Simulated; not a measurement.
## The substitutional impurity Ga_Al in AlN (P6_3mc) at charge −1

One charge state (−1) of a substitutional impurity in AlN (P6_3mc), run in a cell of 72 host atoms with 1 Al taken out and 1 Ga put in.

Main program and level: unnamed code; plane-wave PAW DFT, r2SCAN and HSE06; relaxation and single points of a defect supercell at fixed charge in a uniform background.

### Step 1. Set-up

The cell holds 72 atoms: 35 Al, 36 N and 1 Ga. Cell: a = 9.320 Å, b = 9.320 Å, c = 9.956 Å, α = 90.0°, β = 90.0°, γ = 120.0°. It derives from AlN (space group P6_3mc). Nearest the centre at fractional (0.444, 0.556, 0.500): Ga34 at 0.00 Å, N11 at 1.89 Å, N43 at 1.89 Å, N35 at 1.89 Å, N40 at 1.90 Å, Al9 at 3.07 Å, Al13 at 3.07 Å, Al41 at 3.07 Å. The cell carries charge −1.

As a file:

```xyz
72
Lattice="9.3196 0.0000 0.0000 -4.6598 8.0710 0.0000 0.0000 0.0000 9.9565" Properties=species:S:1:pos:R:3 pbc="T T T"
Al    1.5533    0.8968    2.4852
Al    0.0000    1.7936    4.9743
N     1.5533    0.8968    4.3848
N     0.0000    1.7936    1.8957
Al    1.5533    0.8968    7.4634
Al    0.0000    1.7936    9.9525
N     1.5533    0.8968    9.3631
N     0.0000    1.7936    6.8739
Al    0.0000    3.5871    2.4852
Al   -1.5533    4.4839    4.9743
N     0.0000    3.5871    4.3848
N    -1.5533    4.4839    1.8957
Al    0.0000    3.5871    7.4634
Al   -1.5533    4.4839    9.9525
N     0.0000    3.5871    9.3631
N    -1.5533    4.4839    6.8739
Al   -1.5533    6.2774    2.4852
Al   -3.1065    7.1742    4.9743
N    -1.5533    6.2774    4.3848
N    -3.1065    7.1742    1.8957
Al   -1.5533    6.2774    7.4634
Al   -3.1065    7.1742    9.9525
N    -1.5533    6.2774    9.3631
N    -3.1065    7.1742    6.8739
Al    4.6598    0.8968    2.4852
Al    3.1065    1.7936    4.9743
N     4.6598    0.8968    4.3848
N     3.1065    1.7936    1.8957
Al    4.6598    0.8968    7.4634
Al    3.1065    1.7936    9.9525
N     4.6598    0.8968    9.3631
N     3.1065    1.7936    6.8739
Al    3.1065    3.5871    2.4852
Ga    1.5533    4.4839    4.9743
N     3.1065    3.5871    4.3848
N     1.5533    4.4839    1.8957
Al    3.1065    3.5871    7.4634
Al    1.5533    4.4839    9.9525
N     3.1065    3.5871    9.3631
N     1.5533    4.4839    6.8739
Al    1.5533    6.2774    2.4852
Al    0.0000    7.1742    4.9743
N     1.5533    6.2774    4.3848
N     0.0000    7.1742    1.8957
Al    1.5533    6.2774    7.4634
Al    0.0000    7.1742    9.9525
N     1.5533    6.2774    9.3631
N     0.0000    7.1742    6.8739
Al    7.7663    0.8968    2.4852
Al    6.2130    1.7936    4.9743
N     7.7663    0.8968    4.3848
N     6.2130    1.7936    1.8957
Al    7.7663    0.8968    7.4634
Al    6.2130    1.7936    9.9525
N     7.7663    0.8968    9.3631
N     6.2130    1.7936    6.8739
Al    6.2130    3.5871    2.4852
Al    4.6598    4.4839    4.9743
N     6.2130    3.5871    4.3848
N     4.6598    4.4839    1.8957
Al    6.2130    3.5871    7.4634
Al    4.6598    4.4839    9.9525
N     6.2130    3.5871    9.3631
N     4.6598    4.4839    6.8739
Al    4.6598    6.2774    2.4852
Al    3.1065    7.1742    4.9743
N     4.6598    6.2774    4.3848
N     3.1065    7.1742    1.8957
Al    4.6598    6.2774    7.4634
Al    3.1065    7.1742    9.9525
N     4.6598    6.2774    9.3631
N     3.1065    7.1742    6.8739
```

Screening for the image-charge correction: ε∞ = (4.49, 4.49, 4.72), ε0 = (8.15, 8.15, 9.65), computed on the host (DFPT, PBEsol, on the r2SCAN cell), and a cell off the functional's own equilibrium shifts the ionic part.

The cell's shortest repeat is 9.3 Å.

Spin is on, and the cell's moment is fixed at 1 μB.

### Step 2. Relaxing the atoms, r2SCAN

Random displacements of about 0.05 Å break the site symmetry at the start, so that the relaxation can reach a distorted minimum if there is one. Forces are taken at one point at (¼, ¼, ¼). The cell holds 1 electron more than the neutral one, with a uniform background that keeps it neutral on the whole. The electron count is odd, so at least one spin is unpaired; this run locks the moment at 1 μB.

Input file qm1_M1.relax/input.yaml:

```yaml
crystal:
  lattice:
    - [3.10652185, 3.0e-08, 0.0]
    - [-1.55326095, 2.69032682, 0.0]
    - [0.0, 0.0, 4.97823886]
  atoms:
    - { symbol: Al, position: [0.666667, 0.333333, 0.499203] }
    - { symbol: Al, position: [0.333333, 0.666667, 0.999203] }
    - { symbol: "N", position: [0.666667, 0.333333, 0.880797] }
    - { symbol: "N", position: [0.333333, 0.666667, 0.380797] }
  supercell: [3, 3, 2]
  defects: [{ substitution: { at: 33, symbol: Ga } }]
total_charge: -1
basis:
  ecutwfc: 500
  xc_grid: 2
hamiltonian:
  xc: r2scan
  pseudopotentials: { kind: paw, paw: { folder: soft_1 } }
kpoints:
  mp_grid: { grid: [1, 1, 1], shift: [0.25, 0.25, 0.25] }
magnetization:
  spin_polarized: true
  initial_magnetization: 1
  spin_locking: { lock_magnetization: hard }
scf:
  occupations: { method: fixed }
  max_iter: 60
output:
  forces: true
  charged_corrections:
    epsilon: [4.49, 4.49, 4.72]
    static_epsilon: [8.15, 8.15, 9.65]
    defect_position: [0.444444, 0.555556, 0.499602]
relax:
  f_tol: 0.02
  max_steps: 60
  random_displacement: { amplitude: 0.05, seed: 365 }
checkpoint:
  write: "../qm1_M1.relax.run"
  compress: false
  write_wavefunctions: true
  write_every: 100000
```

Command:

```
$ dft run input.yaml --threads 8 --pin off --max-ram 18841MiB --backend cpu --events-out ev --progress --plain --runs-dir out
```

Numbers of over 12 decimals in the logs are rounded to 6 here.

What it wrote:

```text
[... repeated set-up lines and file paths are left out, and long positions are rounded to six places ...]
Warning: This run holds its total moment fixed (magnetization.spin_locking.lock_magnetization: hard) and mixes its density by anderson or broyden (scf.mixing.algorithm, typed or taken by auto). [...]
Engine: dft, aarch64-unknown-linux-gnu
Pseudopotentials: kind: paw
Pseudopotential: Al, paw, valence charge 3, recommended cutoff 500 eV (meta_gga), soft_1/Al.paw
Pseudopotential: N, paw, valence charge 5, recommended cutoff 500 eV (meta_gga), soft_1/N.paw
Pseudopotential: Ga, paw, valence charge 13, recommended cutoff 500 eV (meta_gga), soft_1/Ga.paw
Functional definition: r2SCAN
  parameter k0 = 0.174
  parameter k1 = 0.065
  parameter a1 = 4.9479
  exchange = r2scan_x(k0 = k0, k1 = k1, a1 = a1)
  correlation = r2scan_c
Crystal: 72 atoms, lattice volume = 748.907 Å³
Basis set: ecut = 500 eV, 18913 PW (Γ), exchange–correlation on 144×144×150 points (8 copies of the dense FFT grid, shifted against one another)
Bands: 222, of which v1, the nominal top of the filled ones, is band 150 counted from 1 (149 counted from 0)
Symmetry: 1 space group operations
k-points: 1
Non-local potential: Al, projectors of the file, l = 0: 2, l = 1: 2, l = 2: 1
Non-local potential: N, projectors of the file, l = 0: 2, l = 1: 2, l = 2: 1
Non-local potential: Ga, projectors of the file, l = 0: 2, l = 1: 2, l = 2: 3, l = 3: 1
PAW form: soft (Blöchl's): semilocal exchange-correlation on the pseudo side does not see the compensation charge
PAW frozen core: Al, regenerated for the run's functional (the file was generated under x = pbe(κ = 0.804, μ = 0.219515), c = pbe(β = 0.066725))
PAW frozen core: N, regenerated for the run's functional (the file was generated under x = pbe(κ = 0.804, μ = 0.219515), c = pbe(β = 0.066725))
PAW frozen core: Ga, regenerated for the run's functional (the file was generated under x = pbe(κ = 0.804, μ = 0.219515), c = pbe(β = 0.066725))
PAW one-centre angular grid: Al, 302 points (default); XC on 160 Gauss nodes
PAW one-centre angular grid: N, 302 points (default); XC on 160 Gauss nodes
PAW one-centre angular grid: Ga, 590 points (default); XC on 160 Gauss nodes
Initial density: superposition of atomic densities (chi_scale 0.1, normalization cell, long waves kept (reshape's long-wave potential 0.23 eV rms))
Starting moments: Σ|m| = 1 μB on 72 of 72 sites
Initial wavefunctions: pseudopotential atomic-orbital guess
Functional: x = r2scan, c = r2scan; τ floored in thin density (d = 2e-4 eV/Å³)
SCF iter   1: F=—  HF=-36693.576610 eV  |F-HF|=—  |Δ(HF+E_count)|=         —  Δρ=6.60e-2 (↑6.58e-2 ↓6.60e-2)  dr2=1.58e2  dr2_τ=4.72e0  dr2_m=6.04e-3  M=1.000 μB ∫|m|=1.006 μB  β_m=1.20  ethr=3.10e-3  ⟨swp⟩=5.0  Hψ=1516  notcnv=0  defer=136
preconditioner: auto → Resta (q_TF=auto, 2.341 Å⁻¹)  ε∞=3.3  [insulator: Δε(μ)=0.685 eV  Ē_g=15.544 eV  n_scr=162 (ndim 8)  ℏωp=23.5 eV  f_vac=0.000  ε∞_Penn≈3.3]
spin=Collinear: Resta preconditioning applied to the charge; magnetization (m = ρ↑ − ρ↓) channel mixes plain (no charge-response kernel on spin).
SCF iter   2: F=—  HF=-36662.592048 eV  |F-HF|=—  |Δ(HF+E_count)|=    3.10e1  Δρ=3.46e-2 (↑3.46e-2 ↓3.45e-2)  dr2=4.31e1  dr2_τ=3.52e-1  dr2_m=8.30e-4  M=1.000 μB ∫|m|=1.062 μB  β_m=1.20  ethr=3.10e-3  ⟨swp⟩=3.0  Hψ=783  notcnv=0  defer=138  κ⁻¹=1.0e0(r=1)
SCF iter   3: F=—  HF=-36658.602897 eV  |F-HF|=—  |Δ(HF+E_count)|=    3.99e0  Δρ=1.77e-2 (↑1.77e-2 ↓1.74e-2)  dr2=5.60e0  dr2_τ=5.90e-2  dr2_m=3.37e-3  M=1.000 μB ∫|m|=1.073 μB  β_m=1.20  ethr=3.10e-3  ⟨swp⟩=2.5  Hψ=640  notcnv=0  defer=136  κ⁻¹=6.1e-2(r=2)
SCF iter   4: F=—  HF=-36659.195907 eV  |F-HF|=—  |Δ(HF+E_count)|=   5.93e-1  Δρ=1.18e-2 (↑1.18e-2 ↓1.16e-2)  dr2=2.08e0  dr2_τ=2.97e-2  dr2_m=1.61e-3  M=1.000 μB ∫|m|=1.093 μB  β_m=1.20  ethr=1.87e-3  ⟨swp⟩=2.0  Hψ=468  notcnv=0  defer=138  κ⁻¹=6.3e-3(r=3)
SCF iter   5: F=—  HF=-36659.328810 eV  |F-HF|=—  |Δ(HF+E_count)|=   1.33e-1  Δρ=1.82e-3 (↑1.60e-3 ↓1.82e-3)  dr2=1.12e-1  dr2_τ=8.48e-4  dr2_m=2.50e-3  M=1.000 μB ∫|m|=1.194 μB  β_m=1.20  ethr=6.95e-4  ⟨swp⟩=3.5  Hψ=579  notcnv=0  defer=140  κ⁻¹=3.1e-4(r=4)
SCF iter   6: F=—  HF=-36659.349960 eV  |F-HF|=—  |Δ(HF+E_count)|=   2.11e-2  Δρ=1.05e-3 (↑9.91e-4 ↓1.05e-3)  dr2=2.34e-2  dr2_τ=2.47e-4  dr2_m=6.72e-4  M=1.000 μB ∫|m|=1.097 μB  β_m=1.20  ethr=3.74e-5  ⟨swp⟩=3.5  Hψ=579  notcnv=0  defer=141  κ⁻¹=2.1e-4(r=5)
SCF iter   7: F=—  HF=-36659.354911 eV  |F-HF|=—  |Δ(HF+E_count)|=   4.95e-3  Δρ=6.05e-4 (↑6.05e-4 ↓5.84e-4)  dr2=1.09e-2  dr2_τ=8.09e-5  dr2_m=2.75e-4  M=1.000 μB ∫|m|=1.099 μB  β_m=1.20  ethr=7.82e-6  ⟨swp⟩=3.0  Hψ=537  notcnv=0  defer=141  κ⁻¹=6.8e-5(r=6)
SCF iter   8: F=—  HF=-36659.355692 eV  |F-HF|=—  |Δ(HF+E_count)|=   7.81e-4  Δρ=4.68e-4 (↑4.68e-4 ↓4.56e-4)  dr2=5.21e-3  dr2_τ=4.82e-5  dr2_m=4.69e-5  M=1.000 μB ∫|m|=1.107 μB  β_m=1.20  ethr=3.64e-6  ⟨swp⟩=2.5  Hψ=678  notcnv=0  defer=141  κ⁻¹=1.6e-5(r=7)
SCF iter   9: F=—  HF=-36659.355327 eV  |F-HF|=—  |Δ(HF+E_count)|=   3.65e-4  Δρ=2.73e-4 (↑2.73e-4 ↓2.71e-4)  dr2=1.22e-3  dr2_τ=1.69e-5  dr2_m=1.06e-5  M=1.000 μB ∫|m|=1.105 μB  β_m=1.20  ethr=1.74e-6  ⟨swp⟩=3.0  Hψ=536  notcnv=0  defer=141  κ⁻¹=4.2e-6(r=8)
SCF iter  10: F=—  HF=-36659.355579 eV  |F-HF|=—  |Δ(HF+E_count)|=   2.52e-4  Δρ=1.18e-4 (↑1.18e-4 ↓1.08e-4)  dr2=2.87e-4  dr2_τ=2.84e-6  dr2_m=1.39e-5  M=1.000 μB ∫|m|=1.102 μB  β_m=1.20  ethr=4.08e-7  ⟨swp⟩=2.5  Hψ=531  notcnv=0  defer=141  κ⁻¹=4.5e-6(r=8)
SCF iter  11: F=—  HF=-36659.355695 eV  |F-HF|=—  |Δ(HF+E_count)|=   1.15e-4  Δρ=5.13e-5 (↑5.13e-5 ↓3.46e-5)  dr2=9.33e-5  dr2_τ=3.89e-7  dr2_m=3.51e-6  M=1.000 μB ∫|m|=1.105 μB  β_m=1.20  ethr=9.59e-8  ⟨swp⟩=2.5  Hψ=557  notcnv=0  defer=141  κ⁻¹=1.0e-5(r=8)
SCF iter  12: F=—  HF=-36659.355701 eV  |F-HF|=—  |Δ(HF+E_count)|=   6.55e-6  Δρ=3.48e-5 (↑3.48e-5 ↓2.35e-5)  dr2=3.91e-5  dr2_τ=1.81e-7  dr2_m=1.25e-6  M=1.000 μB ∫|m|=1.105 μB  β_m=1.20  ethr=3.12e-8  ⟨swp⟩=2.0  Hψ=487  notcnv=0  defer=141  κ⁻¹=2.9e-6(r=8)
SCF iter  13: F=—  HF=-36659.355705 eV  |F-HF|=—  |Δ(HF+E_count)|=   3.38e-6  Δρ=1.57e-5 (↑1.57e-5 ↓1.44e-5)  dr2=6.00e-6  dr2_τ=5.07e-8  dr2_m=2.31e-7  M=1.000 μB ∫|m|=1.105 μB  β_m=1.20  ethr=3.34e-9  ⟨swp⟩=2.0  Hψ=1290  notcnv=0  κ⁻¹=2.3e-5(r=8)
SCF iter  14: F=—  HF=-36659.355705 eV  |F-HF|=—  |Δ(HF+E_count)|=   6.53e-7  Δρ=9.03e-6 (↑9.03e-6 ↓8.57e-6)  dr2=1.56e-6  dr2_τ=1.82e-8  dr2_m=4.86e-8  M=1.000 μB ∫|m|=1.105 μB  β_m=1.20  ethr=2.01e-9  ⟨swp⟩=3.5  Hψ=1001  notcnv=0  κ⁻¹=3.3e-5(r=8)
[...]
SCF iter   2: F=—  HF=-36661.816933 eV  |F-HF|=—  |Δ(HF+E_count)|=   5.55e-5  Δρ=9.34e-5 (↑9.34e-5 ↓9.32e-5)  dr2=3.27e-4  dr2_τ=7.44e-7  dr2_m=4.77e-8  M=1.000 μB ∫|m|=1.094 μB  β_m=1.20  ethr=2.20e-7  ⟨swp⟩=1.5  Hψ=461  notcnv=0  defer=140  κ⁻¹=1.0e0(r=1)
SCF iter   3: F=—  HF=-36661.816848 eV  |F-HF|=—  |Δ(HF+E_count)|=   8.47e-5  Δρ=4.02e-5 (↑4.00e-5 ↓4.02e-5)  dr2=5.56e-5  dr2_τ=2.33e-7  dr2_m=3.29e-8  M=1.000 μB ∫|m|=1.094 μB  β_m=1.20  ethr=1.09e-7  ⟨swp⟩=3.0  Hψ=590  notcnv=0  defer=133  κ⁻¹=2.1e-1(r=2)
SCF iter   4: F=—  HF=-36661.816344 eV  |F-HF|=—  |Δ(HF+E_count)|=   5.05e-4  Δρ=1.57e-5 (↑1.56e-5 ↓1.57e-5)  dr2=5.74e-6  dr2_τ=5.28e-8  dr2_m=8.73e-9  M=1.000 μB ∫|m|=1.094 μB  β_m=1.20  ethr=1.86e-8  ⟨swp⟩=2.0  Hψ=528  notcnv=0  defer=133  κ⁻¹=4.6e-3(r=3)
SCF iter   5: F=—  HF=-36661.816344 eV  |F-HF|=—  |Δ(HF+E_count)|=   4.61e-7  Δρ=7.38e-6 (↑7.34e-6 ↓7.38e-6)  dr2=1.16e-6  dr2_τ=9.04e-9  dr2_m=4.30e-9  M=1.000 μB ∫|m|=1.094 μB  β_m=1.20  ethr=1.92e-9  ⟨swp⟩=3.0  Hψ=656  notcnv=0  defer=133  κ⁻¹=3.8e-4(r=4)
SCF iter   6: F=—  HF=-36661.816344 eV  |F-HF|=—  |Δ(HF+E_count)|=   1.89e-7  Δρ=2.62e-6 (↑2.55e-6 ↓2.62e-6)  dr2=1.46e-7  dr2_τ=1.32e-9  dr2_m=4.74e-9  M=1.000 μB ∫|m|=1.094 μB  β_m=1.20  ethr=3.89e-10  ⟨swp⟩=2.5  Hψ=605  notcnv=0  defer=133  κ⁻¹=1.7e-4(r=5)
SCF iter   7: F=-36661.816344 eV  HF=-36661.816344 eV  |F-HF|=7.04e-9  |Δ(HF+E_count)|=   5.30e-8  Δρ=9.29e-7 (↑9.10e-7 ↓9.29e-7)  dr2=1.53e-8  dr2_τ=1.90e-10  dr2_m=2.77e-10  M=1.000 μB ∫|m|=1.094 μB  ethr=3.34e-11  ⟨swp⟩=3.5  Hψ=969  notcnv=0
SCF 6 converged in 7 iterations: F = -36661.816344 eV  dr2 = 1.53e-8
relax step   6: F+E_penalty+E_count = -36661.81634427 eV  Δ(F+E_penalty+E_count) = -1.435e-3 eV  max|allowed force component| = 8.420e-3 eV/Å  Δτ_max = 0.0037 Å  (7 SCF iters, accepted)
NSCF: frozen V_eff on 1 k-points
the band table was solved once a step of the walk had ended and its energy, with any forces and stress, was formed, with the checks that follow a solve (2409 applications of the Hamiltonian). They found nothing against the state; [...]
iter 1 solved again at ethr=5.11e-12 eV; its pass at ethr=3.10e-3 eV (dr2=1.53e-8 eV) is discarded
SCF iter   1: F=—  HF=-36661.816344 eV  |F-HF|=—  |Δ(HF+E_count)|=         —  Δρ=9.29e-7 (↑9.10e-7 ↓9.29e-7)  dr2=1.52e-8  dr2_τ=1.90e-10  dr2_m=2.76e-10  M=1.000 μB ∫|m|=1.094 μB  β_m=1.20  ethr=5.11e-12  ⟨swp⟩=1.0  Hψ=1238  notcnv=0
SCF iter   2: F=-36661.816344 eV  HF=-36661.816344 eV  |F-HF|=4.77e-9  |Δ(HF+E_count)|=   4.23e-9  Δρ=6.70e-7 (↑6.62e-7 ↓6.70e-7)  dr2=8.44e-9  dr2_τ=8.44e-11  dr2_m=1.67e-11  M=1.000 μB ∫|m|=1.094 μB  ethr=5.09e-12  ⟨swp⟩=2.5  Hψ=752  notcnv=0
SCF 7 converged in 2 iterations: F = -36661.816344 eV  dr2 = 8.44e-9
NSCF: frozen V_eff on 1 k-points
the band table was solved once a step of the walk had ended and its energy, with any forces and stress, was formed, with the checks that follow a solve (1578 applications of the Hamiltonian). They found nothing against the state; [...]
SCF converged after 2 iterations
Stability not checked: this state was not tested for a lower state beside it, because the mixer in use, unlike msr1, does not test its closes by its own steps (another_mixer; see scf.mixing.algorithm and scf.lower_state_search)
Magnetization: 1.0000 μB (150.0000 up, 149.0000 down)
Absolute magnetization: 1.0981 μB (∫|ρ↑−ρ↓|, with the PAW one-centre terms)
Spin contamination: 0.0032 ħ² per cell (⟨S²⟩ above its minimum at these occupations)
Per-site moments (μB) at R_I (Å): [(7.596700630677165e-5, 0.777091), (6.131803964955896e-5, 0.778674), (-0.000450439, 0.778674), [... 69 left out ...]
Free energy (F): -36661.816344 eV
Harris-Foulkes:  -36661.816344 eV  (|F-HF|=4.77e-9)
Internal energy: -36661.816344 eV  (E = F + TS)
E sigma→0 (E₀):  -36661.816344 eV
Fermi energy:    11.657119 (↑ 11.657119, ↓ 6.792498) eV
--- Per-component energies (eV) ---
  E_band       = 380.377613
  E_kinetic    = 5783.800307
  E_local      = -9667.872835  (includes V_loc(G=0)·N_el)
  E_nonlocal   = 1476.893662
  E_hartree    = 4079.137856
  E_xc         = -3498.793767
  E_vxc        = -4283.957207  (∫ρ·V_xc dr)
  E_paw        = -23317.612876  (= ΣΔE_a)
  E_vpaw       = -1315.473129  (= ΣTr[D̂ρ^β])
  E_aug_tail   = 0.000413  (compensation charges beyond the density's cutoff)
  E_vtau       = 228.710914  (kinetic-family band-sum trace: ∫τ·v_τ [+ j·A + Jᵃ·Aᵃ] dr)
  E_ewald      = -11513.547923
  E_core_change = -3.821182  (= ΣΔE_core)
  E_smearing   = -0.000000  (= −TS)
  E_closure    = 0.000000  (closes the sum)
  E_deformation_potential = -17.312076  (in the stress; not in F)
  Σ components = -36661.816344   (vs F -36661.816344, Δ=0.00e0)
--- Forces (eV/Å), atoms counted from 1 ---
  atom   1  Al     0.00156335     0.00083349    -0.00171385
  atom   2  Al     0.00087136    -0.00257361     0.00428020
  [... 6 atoms left out ...]
  atom   9  Al    -0.00217820     0.00091433     0.00102811
  [... 1 atom left out ...]
  atom  11  N      0.00248281     0.00295412    -0.00627003
  [... 1 atom left out ...]
  atom  13  Al    -0.00435155     0.00297873    -0.00314135
  [... 20 atoms left out ...]
  atom  34  Ga    -0.00562427    -0.00100600     0.00774269
  atom  35  N      0.00315722    -0.00562551    -0.00105922
  [... 1 atom left out ...]
  atom  37  Al     0.00375954     0.00303935    -0.00287587
  [... 2 atoms left out ...]
  atom  40  N      0.00050328    -0.00181139     0.00066982
  atom  41  Al    -0.00249824     0.00162332     0.00182135
  [... 1 atom left out ...]
  atom  43  N      0.00033502     0.00356303    -0.00236519
  [... 1 atom left out ...]
  atom  45  Al     0.00000646     0.00089836     0.00094246
  [... 27 atoms left out ...]
  max |Σ_I F_I| component: 2.32e-2 eV/Å
--- Charged-cell corrections in eV (Makov–Payne, q = -1.000 e, ε = [8.150, 8.150, 9.650]) ---
  F (periodic)     = -36661.816344  (uncorrected; the corrections below are reported, never added to it)
  E_corr1          = +0.262777  (monopole, q²α_M/2ε̄L, of the cell on which ε is isotropic)
  F Makov-Payne    = -36661.553567  (F + E_corr1; no measured alignment; for a localised charge, not one spread in a band: unchecked)
  no potential alignment in this run, which stands beside a crystal: run the host's input off dft write-host-input, and read the two finished runs by dft place-levels (neither reads a slab, a wire or a sheet, whose cell leaves a vacuum)
--- Band table (eV) ---
  k-point 0 ↑: bands = ["-8.7318", "-8.4316", "-8.3840", "-8.2802", [... 214 left out ...] "17.8906", "17.9047", "17.9413", "18.3521"]
  k-point 0 ↓: bands = ["-8.7210", "-8.4240", "-8.3706", "-8.2654", [... 214 left out ...] "17.9149", "17.9311", "17.9748", "18.3688"]
--- Relaxed structure (6 steps of the walk, 6 accepted, 0 SCFs on fresh bases) ---
  F+E_penalty+E_count = -36661.81634427 eV   max|allowed force component| = 8.420e-3 eV/Å
  atoms:
    - { symbol: Al, position: [0.221229, 0.111319, 0.248577] }
    - { symbol: Al, position: [0.110730, 0.220422, 0.503249] }
    [... 6 atoms left out ...]
    - { symbol: Al, position: [0.220778, 0.443809, 0.250468] }
    [... 1 atom left out ...]
    - { symbol: N, position: [0.215861, 0.441414, 0.440532] }
    [... 1 atom left out ...]
    - { symbol: Al, position: [0.220272, 0.443483, 0.750881] }
    [... 20 atoms left out ...]
    - { symbol: Ga, position: [0.444335, 0.555724, 0.500815] }
    - { symbol: N, position: [0.558527, 0.443898, 0.435636] }
    [... 1 atom left out ...]
    - { symbol: Al, position: [0.555952, 0.444764, 0.749776] }
    [... 2 atoms left out ...]
    - { symbol: N, position: [0.444356, 0.555456, 0.696355] }
    - { symbol: Al, position: [0.555719, 0.777823, 0.247143] }
    [... 1 atom left out ...]
    - { symbol: N, position: [0.558698, 0.782220, 0.435812] }
    [... 1 atom left out ...]
    - { symbol: Al, position: [0.556085, 0.778120, 0.749793] }
    [... 27 atoms left out ...]
```

Elapsed: 1.8 min, on 8 threads of Arm Neoverse V2, shared host; peak memory 2.8 GiB.

Step by step:

```csv
step,energy less that of the first step (eV),largest force component (eV/Å)
1,0.0000,2.4213
2,-1.5561,1.3193
3,-2.3648,0.4662
4,-2.4437,0.2063
5,-2.4592,0.0547
6,-2.4606,0.0084
```

The atoms that moved most (Å, from the sites as typed, ahead of the random displacement, the mean shift of all atoms taken out):

```csv
atom,dx,dy,dz,length
Al29,-0.123,-0.070,0.037,0.147
Al21,0.001,0.140,0.037,0.145
Al5,0.121,-0.071,0.036,0.145
N32,-0.001,0.073,-0.069,0.100
N48,0.065,-0.037,-0.066,0.100
N24,-0.060,-0.038,-0.070,0.100
N43,0.013,0.037,-0.047,0.061
N35,0.035,-0.003,-0.048,0.060
```

The largest force component ends at 0.0084 eV/Å, within the tolerance of 0.02 eV/Å. The energy fell by 2.46 eV, counted from the randomly displaced start.

Neighbours of Ga34 at the end:

```csv
atom,distance (Å)
N35,1.936
N11,1.939
N43,1.939
N40,1.947
Al45,3.061
Al37,3.061
Al9,3.077
Al13,3.077
Al41,3.097
Al33,3.098
Al26,3.100
N36,3.101
Al42,3.101
Al66,3.107
Al58,3.107
Al10,3.115
```

(Part 1 of 2 ends here.)

[Logs are printed without paths, hosts, clocks, repeated set-up lines and the standing remarks that a program may print on its own settings, such as how far it seeks lower states.]

[Hosts, paths, dates, database ids (printed as entryN), source tags and the programs' standing remarks are cut or masked in the printed files.]

[A defect's name tells the site on which it was built; relaxed atoms can leave that site.]

[For some hosts the program warned that the k-mesh of the response run may be too coarse for force constants and the static dielectric constant; such warnings are not shown here.]
